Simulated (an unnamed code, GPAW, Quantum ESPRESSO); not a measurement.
# The valence band of ZnS as photoemission sees it, part 3 of 7

Wanted: projected DOS of ZnS, weighted into photoemission and X-ray emission spectra, at several levels of theory.

unnamed code, Quantum ESPRESSO 7.5 and GPAW 26.7.0; DFT, PBEsol, plane-wave PAW, default files, scalar-relativistic (the session's first sound run).

So far. Step 2 (The base run): At this level the gap is 1.99 eV on the path. Step 3 (With LDA): At this level the gap is 1.87 eV on the path.

## Step 5: The same cell in Quantum ESPRESSO

This step: DFT, PBEsol, plane waves, ultrasoft GBRV pseudopotentials, scalar-relativistic (Quantum ESPRESSO 7.5).

The main run's cell is run in Quantum ESPRESSO, with other potentials, to see which digits hang on the program.

File scf.in:

```
&control
  calculation = 'scf'
  prefix = 'pes'
  outdir = './tmp'
  pseudo_dir = './pp'
  tprnfor = .true.
  tstress = .true.
/
&system
  ibrav = 0
  nat = 8
  ntyp = 2
  ecutwfc = 40.0
  ecutrho = 200.0
  occupations = 'smearing'
  nbnd = 72
  smearing = 'fd'
  degauss = 0.00147
/
&electrons
  conv_thr = 4.8e-08
  mixing_beta = 0.5
  electron_maxstep = 120
/
ATOMIC_SPECIES
Zn 65.3800 zn_pbesol_v1.uspp.F.UPF
S 32.0600 s_pbesol_v1.4.uspp.F.UPF
CELL_PARAMETERS angstrom
 3.822700000 0.000000000 0.000000000
 -1.911350000 3.310555311 0.000000000
 0.000000000 0.000000000 12.520000000
ATOMIC_POSITIONS crystal
Zn 0.666666667 0.333333333 0.750000000
Zn 0.333333333 0.666666667 0.250000000
Zn 0.000000000 0.000000000 0.500000000
Zn 0.000000000 0.000000000 0.000000000
S 0.666666667 0.333333333 0.937500000
S 0.333333333 0.666666667 0.437500000
S 0.000000000 0.000000000 0.687500000
S 0.000000000 0.000000000 0.187500000
K_POINTS automatic
6 6 2 0 0 0
```

Launch:

```sh
$ OMP_NUM_THREADS=1 mpirun -n 4 pw.x -nk 4 -in scf.in > scf.out
```

What it wrote:

```text
Program PWSCF v.7.5 starts

     This program is part of the open-source Quantum ESPRESSO suite
     for quantum simulation of materials; please cite
         "P. Giannozzi et al., J. Phys.:Condens. Matter 21 395502 (2009);
         "P. Giannozzi et al., J. Phys.:Condens. Matter 29 465901 (2017);
         "P. Giannozzi et al., J. Chem. Phys. 152 154105 (2020);
          URL
     in publications or presentations arising from this work. More details at

     Parallel version (MPI & OpenMP), running on       4 processor cores
     Number of MPI processes:                 4
     Threads/MPI process:                     1

     MPI processes distributed on     1 nodes
     646538 MiB available memory on the printing compute node when the environment starts

     Current dimensions of program PWSCF are:
     Max number of different atomic species (ntypx) = 10
     Max number of k-points (npk) =  40000
     Max angular momentum in pseudopotentials (lmaxx) =  4
     Message from routine setup:
     using ibrav=0 with symmetry is DISCOURAGED, use correct ibrav instead

     K-points division:     npool     =       4
     Subspace diagonalization in iterative solution of the eigenvalue problem:
     a serial algorithm will be used

     G-vector sticks info
     --------------------
     sticks:   dense  smooth     PW     G-vecs:    dense   smooth      PW
     Sum         721     583    163                51083    36653    5951

     Using Slab Decomposition

     bravais-lattice index     =            0
     lattice parameter (alat)  =       7.2239  a.u.
     unit-cell volume          =    1069.2321 (a.u.)^3
     number of atoms/cell      =            8
     number of atomic types    =            2
     number of electrons       =       104.00
     number of Kohn-Sham states=           72
     kinetic-energy cutoff     =      40.0000  Ry
     charge density cutoff     =     200.0000  Ry
     scf convergence threshold =      4.8E-08
     mixing beta               =       0.5000
     number of iterations used =            8  plain     mixing
     Exchange-correlation= SLA  PW   PSX  PSC
                           (   1   4  10   8   0   0   0)

     celldm(1)=   7.223856  celldm(2)=   0.000000  celldm(3)=   0.000000
     celldm(4)=   0.000000  celldm(5)=   0.000000  celldm(6)=   0.000000

     crystal axes: (cart. coord. in units of alat)
               a(1) = (   1.000000   0.000000   0.000000 )
               a(2) = (  -0.500000   0.866025   0.000000 )
               a(3) = (   0.000000   0.000000   3.275172 )

     reciprocal axes: (cart. coord. in units 2 pi/alat)
               b(1) = (  1.000000  0.577350 -0.000000 )
               b(2) = (  0.000000  1.154701  0.000000 )
               b(3) = (  0.000000 -0.000000  0.305327 )

     PseudoPot. # 1 for Zn read from file:
     ./pp/zn_pbesol_v1.uspp.F.UPF
     Pseudo is Ultrasoft, Zval = 20.0
     Generated by new atomic code, or converted to UPF format
     Using radial grid of  943 points,  6 beta functions with:
                l(1) =   0
                l(2) =   0
                l(3) =   1
                l(4) =   1
                l(5) =   2
                l(6) =   2
     Q(r) pseudized with  8 coefficients,  rinner =    1.100   1.100   1.100
                                                       1.100   1.100

     PseudoPot. # 2 for S  read from file:
     ./pp/s_pbesol_v1.4.uspp.F.UPF
     Pseudo is Ultrasoft + core correction, Zval =  6.0
     Generated by new atomic code, or converted to UPF format
     Using radial grid of  907 points,  6 beta functions with:
                l(1) =   0
                l(2) =   0
                l(3) =   1
                l(4) =   1
                l(5) =   2
                l(6) =   2
     Q(r) pseudized with  8 coefficients,  rinner =    1.300   1.300   1.300
                                                       1.300   1.300

     atomic species   valence    mass     pseudopotential
     Zn               20.00    65.38000     Zn( 1.00)
     S                 6.00    32.06000     S ( 1.00)

     12 Sym. Ops. (no inversion) found ( 6 have fractional translation)

   Cartesian axes

     site n.     atom                  positions (alat units)
         1        Zn     tau(   1) = (   0.5000000   0.2886751   2.4563790  )
         2        Zn     tau(   2) = (  -0.0000000   0.5773503   0.8187930  )
         3        Zn     tau(   3) = (   0.0000000   0.0000000   1.6375860  )
         4        Zn     tau(   4) = (   0.0000000   0.0000000   0.0000000  )
         5        S      tau(   5) = (   0.5000000   0.2886751   3.0704737  )
         6        S      tau(   6) = (  -0.0000000   0.5773503   1.4328877  )
         7        S      tau(   7) = (   0.0000000   0.0000000   2.2516807  )
         8        S      tau(   8) = (   0.0000000   0.0000000   0.6140947  )

     number of k points=    14  Fermi-Dirac smearing, width (Ry)=  0.0015
                       cart. coord. in units 2pi/alat
        k(    1) = (   0.0000000   0.0000000   0.0000000), wk =   0.0277778
        k(    2) = (   0.0000000   0.0000000  -0.1526637), wk =   0.0277778
        k(    3) = (   0.0000000   0.1924501   0.0000000), wk =   0.1666667
        k(    4) = (   0.0000000   0.1924501  -0.1526637), wk =   0.1666667
        k(    5) = (   0.0000000   0.3849002   0.0000000), wk =   0.1666667
        k(    6) = (   0.0000000   0.3849002  -0.1526637), wk =   0.1666667
        k(    7) = (   0.0000000  -0.5773503   0.0000000), wk =   0.0833333
        k(    8) = (   0.0000000  -0.5773503  -0.1526637), wk =   0.0833333
        k(    9) = (   0.1666667   0.2886751   0.0000000), wk =   0.1666667
        k(   10) = (   0.1666667   0.2886751  -0.1526637), wk =   0.1666667
        k(   11) = (   0.1666667   0.4811252   0.0000000), wk =   0.3333333
        k(   12) = (   0.1666667   0.4811252  -0.1526637), wk =   0.3333333
        k(   13) = (   0.3333333   0.5773503   0.0000000), wk =   0.0555556
        k(   14) = (   0.3333333   0.5773503  -0.1526637), wk =   0.0555556

     Dense  grid:    51083 G-vectors     FFT dimensions: (  36,  36, 108)

     Smooth grid:    36653 G-vectors     FFT dimensions: (  30,  30,  96)

     Initial potential from superposition of free atoms

     starting charge     103.9993, renormalised to     104.0000
     Starting wfcs are   68 randomized atomic wfcs +    4 random wfcs

     Self-consistent Calculation

[...]
Davidson diagonalization with overlap
     ethr =  9.81E-05,  avg # of iterations =  2.0

     total energy              =   -1941.48106793 Ry
     estimated scf accuracy    <       0.00672208 Ry

     iteration #  4     ecut=    40.00 Ry     beta= 0.50
     Davidson diagonalization with overlap
     ethr =  6.46E-06,  avg # of iterations =  7.6

     total energy              =   -1941.48139351 Ry
     estimated scf accuracy    <       0.00097875 Ry

     iteration #  5     ecut=    40.00 Ry     beta= 0.50
     Davidson diagonalization with overlap
     ethr =  9.41E-07,  avg # of iterations =  2.4

     total energy              =   -1941.48145890 Ry
     estimated scf accuracy    <       0.00000596 Ry

     iteration #  6     ecut=    40.00 Ry     beta= 0.50
     Davidson diagonalization with overlap
     ethr =  5.73E-09,  avg # of iterations =  5.8

     total energy              =   -1941.48146941 Ry
     estimated scf accuracy    <       0.00000448 Ry

     iteration #  7     ecut=    40.00 Ry     beta= 0.50
     Davidson diagonalization with overlap
     ethr =  4.30E-09,  avg # of iterations =  2.0

     total energy              =   -1941.48146959 Ry
     estimated scf accuracy    <       0.00000060 Ry

     iteration #  8     ecut=    40.00 Ry     beta= 0.50
     Davidson diagonalization with overlap
     ethr =  5.82E-10,  avg # of iterations =  2.0

     End of self-consistent calculation

          k = 0.0000 0.0000 0.0000 (  4613 PWs)   bands (ev):

  -117.9750-117.9750-117.9657-117.9657 -72.3053 -72.3053 -72.3053 -72.3053
   -72.3045 -72.3044 -72.2961 -72.2961 -72.2956 -72.2956 -72.2956 -72.2956
    -6.5353  -6.1134  -6.1016  -5.5952   0.2483   0.2522   0.2522   0.2746
     0.2876   0.2900   0.2900   0.3141   0.3141   0.3490   0.3490   0.7209
     0.7209   0.7278   0.7278   0.7583   0.7583   0.7739   0.7739   0.9324
     1.2650   3.7193   3.7350   5.7268   5.7268   6.1298   6.1298   6.1481
     6.1481   6.5669   6.6078   6.6078   8.5932   9.6739   9.8690  10.1075
    12.8353  12.8353  12.9501  13.1441  13.1441  13.2551  13.3808  13.6219
    13.6219  13.7819  13.7819  15.4899  16.9783  16.9783  17.3357  17.3357

          k = 0.0000 0.0000-0.1527 (  4596 PWs)   bands (ev):

  -117.9750-117.9750-117.9657-117.9657 -72.3053 -72.3053 -72.3053 -72.3053
   -72.3044 -72.3044 -72.2961 -72.2961 -72.2956 -72.2956 -72.2956 -72.2956
    -6.4169  -6.4169  -5.7564  -5.7564   0.2447   0.2447   0.2662   0.2662
     0.2662   0.2662   0.3363   0.3363   0.3363   0.3363   0.4911   0.4911
     0.7245   0.7245   0.7245   0.7245   0.7661   0.7661   0.7661   0.7661
     2.2088   2.2088   5.4352   5.4352   5.8431   5.8431   5.8431   5.8431
     6.4627   6.4627   6.4627   6.4627   9.4693   9.4693   9.7964   9.7964
    12.7564  12.7564  12.9987  12.9987  12.9987  12.9987  13.6697  13.6697
    13.6697  13.6697  14.7306  14.7306  17.3748  17.3748  17.3749  17.3749

          k = 0.0000 0.1925 0.0000 (  4569 PWs)   bands (ev):

  -117.9750-117.9750-117.9657-117.9657 -72.3053 -72.3053 -72.3053 -72.3053
[...]
k = 0.0000 0.1925-0.1527 (  4596 PWs)   bands (ev):

  -117.9750-117.9750-117.9657-117.9657 -72.3053 -72.3053 -72.3053 -72.3053
[...]
k = 0.0000 0.3849 0.0000 (  4572 PWs)   bands (ev):

  -117.9750-117.9750-117.9657-117.9657 -72.3053 -72.3053 -72.3053 -72.3053
[...]
k = 0.0000 0.3849-0.1527 (  4558 PWs)   bands (ev):

  -117.9750-117.9750-117.9657-117.9657 -72.3053 -72.3053 -72.3053 -72.3053
[...]
k = 0.0000-0.5774 0.0000 (  4584 PWs)   bands (ev):

  -117.9750-117.9750-117.9657-117.9657 -72.3053 -72.3053 -72.3053 -72.3053
[...]
k = 0.0000-0.5774-0.1527 (  4564 PWs)   bands (ev):

  -117.9750-117.9750-117.9657-117.9657 -72.3053 -72.3053 -72.3053 -72.3053
[...]
k = 0.1667 0.2887 0.0000 (  4569 PWs)   bands (ev):

  -117.9750-117.9750-117.9657-117.9657 -72.3053 -72.3053 -72.3053 -72.3053
[...]
k = 0.1667 0.2887-0.1527 (  4562 PWs)   bands (ev):

  -117.9750-117.9750-117.9657-117.9657 -72.3053 -72.3053 -72.3053 -72.3053
[...]
k = 0.1667 0.4811 0.0000 (  4567 PWs)   bands (ev):

  -117.9750-117.9750-117.9657-117.9657 -72.3053 -72.3053 -72.3053 -72.3053
[...]
k = 0.1667 0.4811-0.1527 (  4570 PWs)   bands (ev):

  -117.9750-117.9750-117.9657-117.9657 -72.3053 -72.3053 -72.3053 -72.3053
[...]
k = 0.3333 0.5774 0.0000 (  4557 PWs)   bands (ev):

  -117.9750-117.9750-117.9657-117.9657 -72.3053 -72.3053 -72.3053 -72.3053
[...]
k = 0.3333 0.5774-0.1527 (  4584 PWs)   bands (ev):

  -117.9750-117.9750-117.9657-117.9657 -72.3053 -72.3053 -72.3053 -72.3053
   -72.3044 -72.3044 -72.2961 -72.2961 -72.2956 -72.2956 -72.2956 -72.2956
    -5.3598  -5.3598  -5.3475  -5.3475   0.3187   0.3187   0.4329   0.4329
     0.4488   0.4488   0.4933   0.4933   0.6431   0.6431   0.6776   0.6776
     0.7110   0.7110   0.7442   0.7442   1.0181   1.0181   1.0405   1.0405
     1.9021   1.9021   2.0415   2.0415   3.2600   3.2600   3.8411   3.8411
     4.7856   4.7856   4.9833   4.9833  10.8516  10.8516  11.7096  11.7096
    12.6337  12.6337  13.2751  13.2751  13.9601  13.9601  14.5509  14.5509
    15.6949  15.6949  16.2941  16.2941  16.7240  16.7240  17.2740  17.2741

     the Fermi energy is     7.4401 ev

!    total energy              =   -1941.48146967 Ry
     estimated scf accuracy    <       0.00000004 Ry
     smearing contrib. (-TS)   =       0.00000000 Ry
     internal energy E=F+TS    =   -1941.48146967 Ry

     The total energy is F=E-TS. E is the sum of the following terms:
     one-electron contribution =   -1821.07266547 Ry
     hartree contribution      =     936.96259478 Ry
     xc contribution           =    -200.49967365 Ry
     ewald contribution        =    -856.87172531 Ry

     convergence has been achieved in   8 iterations

     Forces acting on atoms (cartesian axes, Ry/au):

     atom    1 type  1   force =     0.00000000    0.00000000    0.00012821
     atom    2 type  1   force =     0.00000000    0.00000000    0.00012821
     atom    3 type  1   force =     0.00000000    0.00000000    0.00084893
     atom    4 type  1   force =     0.00000000    0.00000000    0.00084893
     atom    5 type  2   force =     0.00000000    0.00000000    0.00055646
     atom    6 type  2   force =    -0.00000000   -0.00000000    0.00055646
     atom    7 type  2   force =     0.00000000    0.00000000   -0.00153360
     atom    8 type  2   force =     0.00000000    0.00000000   -0.00153360

     Total force =     0.002607     Total SCF correction =     0.000379
     SCF correction compared to forces is large: reduce conv_thr to get better values

     Computing stress (Cartesian axis) and pressure

          total   stress  (Ry/bohr**3)                   (kbar)     P=      -20.25
  -0.00013347  -0.00000000   0.00000000          -19.63       -0.00        0.00
   0.00000000  -0.00013347   0.00000000            0.00      -19.63        0.00
   0.00000000   0.00000000  -0.00014610            0.00        0.00      -21.49

     XML data file, charge density, pseudopotentials, collected wavefunctions

     Called by init_run:

     Called by electrons:

     Called by c_bands:

     Called by *egterg:

     Called by h_psi:

     General routines

     Parallel routines

=------------------------------------------------------------------------------=
   JOB DONE.
=------------------------------------------------------------------------------=
```

Hardware: 4 MPI ranks of Intel Xeon Platinum 8488C (Sapphire Rapids), shared host.

Numbers from this step:

```yaml
free_energy: -26415.2011 eV
fermi_energy: 7.440 eV
pressure: -2.025 GPa
gap_on_the_k_mesh: 1.985 eV
```

At this level the gap is 1.99 eV on the k-mesh of the self-consistent run, which can miss the band edges.

(Continued in part 4 of 7.)

[Logs are printed without paths, hosts, clocks, repeated set-up lines and the standing remarks that a program may print on its own settings, such as how far it seeks lower states.]

[Hosts, paths, dates, database ids (printed as entryN), source tags and the programs' standing remarks are cut or masked in the printed files.]

[Maps of the electrostatic potential energy from the unnamed code leave out the sawtooth potential of an applied field or a dipole correction, so their vacuum need not be flat; work functions include it.]

[Peak lists hold at most the 14 tallest peaks of each spectrum; further lines can be left out.]
